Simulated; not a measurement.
# Optical spectrum of GaN, level by level

Aim: to see which settings the spectrum of GaN depends on, and what each costs.

Program: an electronic-structure code. Level of theory: DFT, PBE, plane-wave PAW, default files, scalar-relativistic, independent-particle optical response without local fields. Results are calculated unless marked as measured.

Report form: the programs' logs are mostly left out.

## Step 1: Starting point

It takes space group F-43m (No. 216, cubic). The conventional cell has a = 4.507 Å, b = 4.507 Å, c = 4.507 Å, α = 90.00°, β = 90.00°, γ = 90.00°. Ga has 4 N at 1.95 Å nearest. N has 4 Ga at 1.95 Å nearest. Farther neighbours and most contacts between anions are not listed.

## Step 2: Spectrum

The spectrum is a sum over vertical transitions between filled and empty bands at the fixed density, so many empty bands are needed.

Contents of input.yaml:

```yaml
crystal:
  lattice:
    - [0.0, 2.2535006075, 2.2535006075]
    - [2.2535006075, 0.0, 2.2535006075]
    - [2.2535006075, 2.2535006075, 0.0]
  atoms:
    - { symbol: Ga, position: [0.0, 0.0, 0.0] }
    - { symbol: "N", position: [0.25, 0.25, 0.25] }
kpoints:
  mp_grid: { grid: [9, 9, 9] }
scf:
  occupations: { method: fixed }
hamiltonian:
  xc: pbe
  pseudopotentials: { kind: paw }
output:
  optics:
    e_range: [0, 22]
    de: 0.05
    sigma: 0.1
    nscf_kmesh: { grid: [14, 14, 14] }
    bands: { spectra_wanted_up_to: 22 }
```

On the command line:

```
$ dft run input.yaml --threads 4 --pin off --max-ram 8192MiB --backend cpu --events-out ev --progress --plain --runs-dir out
```

Run time: 6.5 s. Hardware: 4 threads of Intel Xeon Platinum 8375C at 2.90GHz (Ice Lake), shared host; peak memory 0.69 GiB.

Numbers from this step:

- electronic dielectric constant ε∞, mean over x, y and z (by symmetry where fewer were run): 6.093
- absorption onset, first axis (α over 10⁴ cm⁻¹, or the direct gap if that lies higher): 1.742 eV
- main peak of Im epsilon, first axis: 9.017 eV
- photocurrent from vertical transitions in a film 500 nm thick on a perfect mirror (two passes), AM1.5G, no front reflection, all carriers collected: 20.79 mA/cm²
- least direct gap on the mesh: 1.717 eV
- bands summed: 24
- spectra valid up to: 36.21 eV
- program's estimate of the k-sum error in Im epsilon: 0.07 %
- electrons in the f-sum: 8.306

The Im ε, any direction has structure finer than the step of the table below, so its rows give means over 1 eV, whole bins alone (the curve runs from 0 to 22 eV). Peaks (eV: height): 7.2: 8.42, 9.0: 9.93, 11.4: 8.12.

Im ε, any direction against photon energy; means over each step:

photon energy (eV), Im ε, any direction and a bar:
```
        1       0.00 
        2       0.78 ###
        3       1.53 ######
        4       1.90 #######
        5       2.76 ##########
        6       5.88 #####################
        7       8.29 ##############################
        8       5.30 ###################
        9       6.89 #########################
       10       6.06 ######################
       11       5.61 ####################
       12       5.19 ###################
       13       2.55 #########
       14       1.56 ######
       15       0.95 ###
       16       0.81 ###
       17       0.75 ###
       18       0.75 ###
       19       0.55 ##
       20       0.40 #
       21       0.57 ##
```

## Step 3: Sum at the mesh points, 13×13×13

Without k·p interpolation the sum runs over the mesh points alone, as most programs do it; it is cheaper and noisier.

Changes to input.yaml since step 2:

```diff
@@ -20,3 +20,4 @@
     sigma: 0.1
-    nscf_kmesh: { grid: [14, 14, 14] }
+    nscf_kmesh: { grid: [13, 13, 13] }
+    kdotp_interpolation: "off"
     bands: { spectra_wanted_up_to: 22 }
```

It took 2.5 s on 4 threads; peak memory 0.4 GiB; 7.8 s of CPU time.

Numbers from this step:

```
electronic dielectric constant ε∞, mean over x, y and z (by symmetry where fewer were run) : 6.119
spectra valid up to                                                                        : 36.37 eV
electrons in the f-sum                                                                     : 8.304
```

The sum runs over mesh points 0.19 Å⁻¹ apart with no interpolation, so peaks are partly noise of the mesh and static values carry its error.

The Im ε has structure finer than the step of the table below, so its rows give means over 0.5 eV, whole bins alone (the curve runs from 0 to 22 eV). Peaks (eV: height): base run 7.25: 8.42, 9.00: 9.93, 11.40: 8.12; sum at the mesh points, 13×13×13 6.05: 9.47, 6.80: 9.93, 7.20: 11.4, 7.70: 9.44, 7.95: 8.72, 9.05: 9.06, 9.45: 8.63.

The runs together. Im ε against photon energy; means over each step:

| photon energy (eV) | base run | sum at the mesh points, 13×13×13 |
| --- | --- | --- |
| 1.0 | 0 | 0 |
| 1.5 | 0.0412 | 0.395 |
| 2.0 | 0.885 | 0.263 |
| 2.5 | 1.33 | 1.87 |
| 3.0 | 1.53 | 1.02 |
| 3.5 | 1.70 | 2.42 |
| 4.0 | 1.89 | 1.07 |
| 4.5 | 2.17 | 2.68 |
| 5.0 | 2.66 | 2.66 |
| 5.5 | 4.15 | 3.33 |
| 6.0 | 5.45 | 6.71 |
| 6.5 | 8.01 | 7.29 |
| 7.0 | 8.30 | 9.19 |
| 7.5 | 7.99 | 6.92 |
| 8.0 | 5.22 | 5.94 |
| 8.5 | 3.44 | 3.12 |
| 9.0 | 8.12 | 7.94 |
| 9.5 | 7.51 | 7.75 |
| 10.0 | 6.11 | 6.06 |
| 10.5 | 4.62 | 4.21 |
| 11.0 | 5.11 | 5.64 |
| 11.5 | 7.23 | 6.92 |
| 12.0 | 5.09 | 5.49 |
| 12.5 | 3.38 | 2.86 |
| 13.0 | 2.51 | 2.93 |
| 13.5 | 2.02 | 1.84 |
| 14.0 | 1.52 | 1.50 |
| 14.5 | 1.20 | 1.25 |
| 15.0 | 0.904 | 0.942 |
| 15.5 | 0.832 | 0.703 |
| 16.0 | 0.814 | 0.920 |
| 16.5 | 0.731 | 0.722 |
| 17.0 | 0.726 | 0.777 |
| 17.5 | 0.818 | 0.724 |
| 18.0 | 0.785 | 0.838 |
| 18.5 | 0.615 | 0.601 |
| 19.0 | 0.572 | 0.614 |
| 19.5 | 0.434 | 0.376 |
| 20.0 | 0.380 | 0.404 |
| 20.5 | 0.492 | 0.465 |
| 21.0 | 0.631 | 0.684 |
| 21.5 | 0.466 | 0.438 |

ε∞ goes from 6.09 to 6.12 and the least direct gap stays at 1.72 eV, in 38 % of the base run's time.

## Step 4: Norm-conserving files

Norm-conserving potentials need a higher cutoff and treat the core region otherwise than PAW, so they check the potentials.

This step: DFT, PBE, plane waves, norm-conserving files, scalar-relativistic, independent-particle optical response without local fields.

input.yaml, the sections that differ from step 3:

```yaml
hamiltonian:
  xc: pbe
  pseudopotentials: { kind: nc }
output:
  optics:
    e_range: [0, 22]
    de: 0.05
    sigma: 0.1
    nscf_kmesh: { grid: [14, 14, 14] }
    bands: { spectra_wanted_up_to: 22 }
# crystal, kpoints, scf: as in step 3
```

Run time: 12 s. Hardware: 4 threads; peak memory 0.79 GiB; 44 s of CPU time.

This step gave:

| Quantity | Value |
| --- | --- |
| electronic dielectric constant ε∞, mean over x, y and z (by symmetry where fewer were run) | 6.168 |
| absorption onset, first axis (α over 10⁴ cm⁻¹, or the direct gap if that lies higher) | 1.764 eV |
| main peak of Im epsilon, first axis | 9.016 eV |
| photocurrent from vertical transitions in a film 500 nm thick on a perfect mirror (two passes), AM1.5G, no front reflection, all carriers collected | 20.20 mA/cm² |
| least direct gap on the mesh | 1.738 eV |
| bands summed | 25 |
| spectra valid up to | 36.51 eV |
| electrons in the f-sum | 9.351 |

The Im ε has structure finer than the step of the table below, so its rows give means over 0.5 eV, whole bins alone (the curve runs from 0 to 22 eV). Peaks (eV: height): base run 7.25: 8.42, 9.00: 9.93, 11.40: 8.12; norm-conserving files 7.25: 8.40, 9.00: 9.97, 11.40: 8.24.

The runs together. The Im ε by photon energy; means over each step:

```
photon energy (eV)  base run  norm-conserving files
               1.0         0                      0
               1.5    0.0412                 0.0282
               2.0     0.885                  0.839
               2.5      1.33                   1.30
               3.0      1.53                   1.51
               3.5      1.70                   1.69
               4.0      1.89                   1.88
               4.5      2.17                   2.15
               5.0      2.66                   2.64
               5.5      4.15                   4.10
               6.0      5.45                   5.42
               6.5      8.01                   7.97
               7.0      8.30                   8.28
               7.5      7.99                   7.98
               8.0      5.22                   5.23
               8.5      3.44                   3.42
               9.0      8.12                   8.15
               9.5      7.51                   7.52
              10.0      6.11                   6.12
              10.5      4.62                   4.68
              11.0      5.11                   5.21
              11.5      7.23                   7.34
              12.0      5.09                   5.17
              12.5      3.38                   3.44
              13.0      2.51                   2.55
              13.5      2.02                   2.05
              14.0      1.52                   1.55
              14.5      1.20                   1.22
              15.0     0.904                  0.919
              15.5     0.832                  0.839
              16.0     0.814                  0.819
              16.5     0.731                  0.733
              17.0     0.726                  0.736
              17.5     0.818                  0.845
              18.0     0.785                  0.828
              18.5     0.615                  0.674
              19.0     0.572                  0.627
              19.5     0.434                  0.490
              20.0     0.380                  0.412
              20.5     0.492                  0.476
              21.0     0.631                  0.685
              21.5     0.466                  0.532
```

ε∞ goes from 6.09 to 6.17, the least direct gap goes from 1.72 to 1.74 eV, the onset goes from 1.74 to 1.76 eV and the main peak stays at 9.02 eV, at 1.8 times the base run's time.

## Step 5: Runs side by side

Times are for 4 threads of Intel Xeon Platinum 8375C at 2.90GHz (Ice Lake), shared host. The series side by side:

| no. | run | electronic dielectric constant ε∞, mean over x, y and z (by symmetry where fewer were run) | least direct gap on the mesh (eV) | time | memory (GiB) |
| --- | --- | --- | --- | --- | --- |
| 1 | spectrum | 6.093 | 1.717 | 6.5 s | 0.69 |
| 2 | sum at the mesh points, 13×13×13 (k not converged) | 6.119 | 1.717 | 2.5 s | 0.40 |
| 3 | norm-conserving files | 6.168 | 1.738 | 12 s | 0.79 |

## Step 6: Results

| Item | Value |
| --- | --- |
| electronic dielectric constant ε∞, mean over x, y and z (by symmetry where fewer were run) (independent particles) | 6.09 |
| absorption onset, first axis (α over 10⁴ cm⁻¹, or the direct gap if that lies higher) | 1.74 eV |
| main peak of Im epsilon, first axis | 9.02 eV |
| photocurrent from vertical transitions in a film 500 nm thick on a perfect mirror (two passes), AM1.5G, no front reflection, all carriers collected | 20.8 mA/cm² |

**Reading.** ε∞ moves most in “norm-conserving files” (+1 %). It changes by under 1 % in “sum at the mesh points, 13×13×13”. The absorption coefficient passes 10⁴ cm⁻¹ at 1.74 eV, inside the visible range. Excitons and phonon-assisted transitions are missing, and so are local fields; PBE gaps are as a rule too small, which pulls the onset down and ε∞ up. In the base run ε includes the program's bounded estimate of what the bands above those summed add.

[Logs are printed without paths, hosts, clocks, repeated set-up lines and the standing remarks that a program may print on its own settings, such as how far it seeks lower states.]

[Hosts, paths, dates, database ids (printed as entryN), source tags and the programs' standing remarks are cut or masked in the printed files.]
